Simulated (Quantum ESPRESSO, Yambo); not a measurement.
A series of runs on MoS2 (P6_3/mmc).

The database entry behind the starting cell differs from later determinations by our own check (about 0.3 % long), so it need not match the best structure at ambient conditions.

```xyz
6
Lattice="3.1690 0.0000 0.0000 -1.5845 2.7444 0.0000 0.0000 0.0000 12.3240" Properties=species:S:1:pos:R:3 pbc="T T T"
Mo    0.0000    1.8296    3.0810
Mo    1.5845    0.9148    9.2430
S     0.0000    1.8296    7.6779
S     1.5845    0.9148    1.5159
S     0.0000    1.8296   10.8081
S     1.5845    0.9148    4.6461
```

The cell and positions come from the Crystallography Open Database and are kept as given unless a step says otherwise.

G0W0 on PBE (6×6×2 mesh, Godby-Needs plasmon pole) with the screening cutoff raised and the other setting held. Program: Yambo 5.3.0.

| run | 1000 × cutoff^(−3/2) (eV^(−3/2)) | G0W0 gap (eV) |
| --- | --- | --- |
| 106 bands, screening to 204.1 eV | 0.343 | 1.269 |
| 106 bands, screening to 163.3 eV | 0.4792 | 1.263 |
| 106 bands, screening to 68 eV | 1.783 | 1.177 |
| 106 bands, screening to 40.8 eV | 3.837 | 1.160 |

Question: Fit the values against 1000 × cutoff^(−3/2) by a straight line and predict the withheld run, 106 bands, screening to 129.3 eV (1000 × cutoff^(−3/2) = 0.6801). How good is the prediction?

Least squares: the means are x = 1.611 and y = 1.217 eV; Σ(x − x̄)(y − ȳ) = -0.2526 and Σ(x − x̄)² = 7.874, so the slope is -0.03207.

G0W0: 1.269 −0.0321 x eV, with an r.m.s. residual of 0.020 eV. It predicts 1.247 eV; the run gave 1.249 eV, a miss of +0.002 eV, 2 % of the range of the series. The miss is well under the scatter of the fit, which is partly luck.

With all rows in place the slope between neighbours lies between -0.07059 and -0.008626, so the series is no line and its intercept is not to be trusted; the two rows nearest to it give 1.286 eV.

Bands and cutoff are coupled, so one setting never gives the basis limit.

Limits: not at the basis limit; no spin-orbit coupling; coarse k mesh.

Measured cost of this study's runs, whether or not they are used above (PBE, MoS2, 6 atoms, k-mesh 6×6×2, cutoff 72 Ry), on shared hosts:

| program | run | bands | hardware | wall time |
| --- | --- | --- | --- | --- |
| Quantum ESPRESSO's pw.x | SCF | – | 8 MPI ranks of Arm Neoverse V1 | 15 s |
| Quantum ESPRESSO's pw.x | states at fixed density | 345 | 8 MPI ranks of Arm Neoverse V1 | 1.7 min |

Each time is that of one step. Some steps read the files of earlier runs, which need not all be listed here.

[Paths, hosts, dates, memory and timing lines, banners, echoed tables and standing remarks are left out of the program output.]

[Logs are printed without paths, hosts, clocks, repeated set-up lines and the standing remarks that a program may print on its own settings, such as how far it seeks lower states.]

[Runs of the session that timed out or met a known fault of the program may be left out.]

[Hosts, paths, dates, database ids (printed as entryN), source tags and the programs' standing remarks are cut or masked in the printed files.]

[This study's Quantum ESPRESSO runs used version 7.5.]
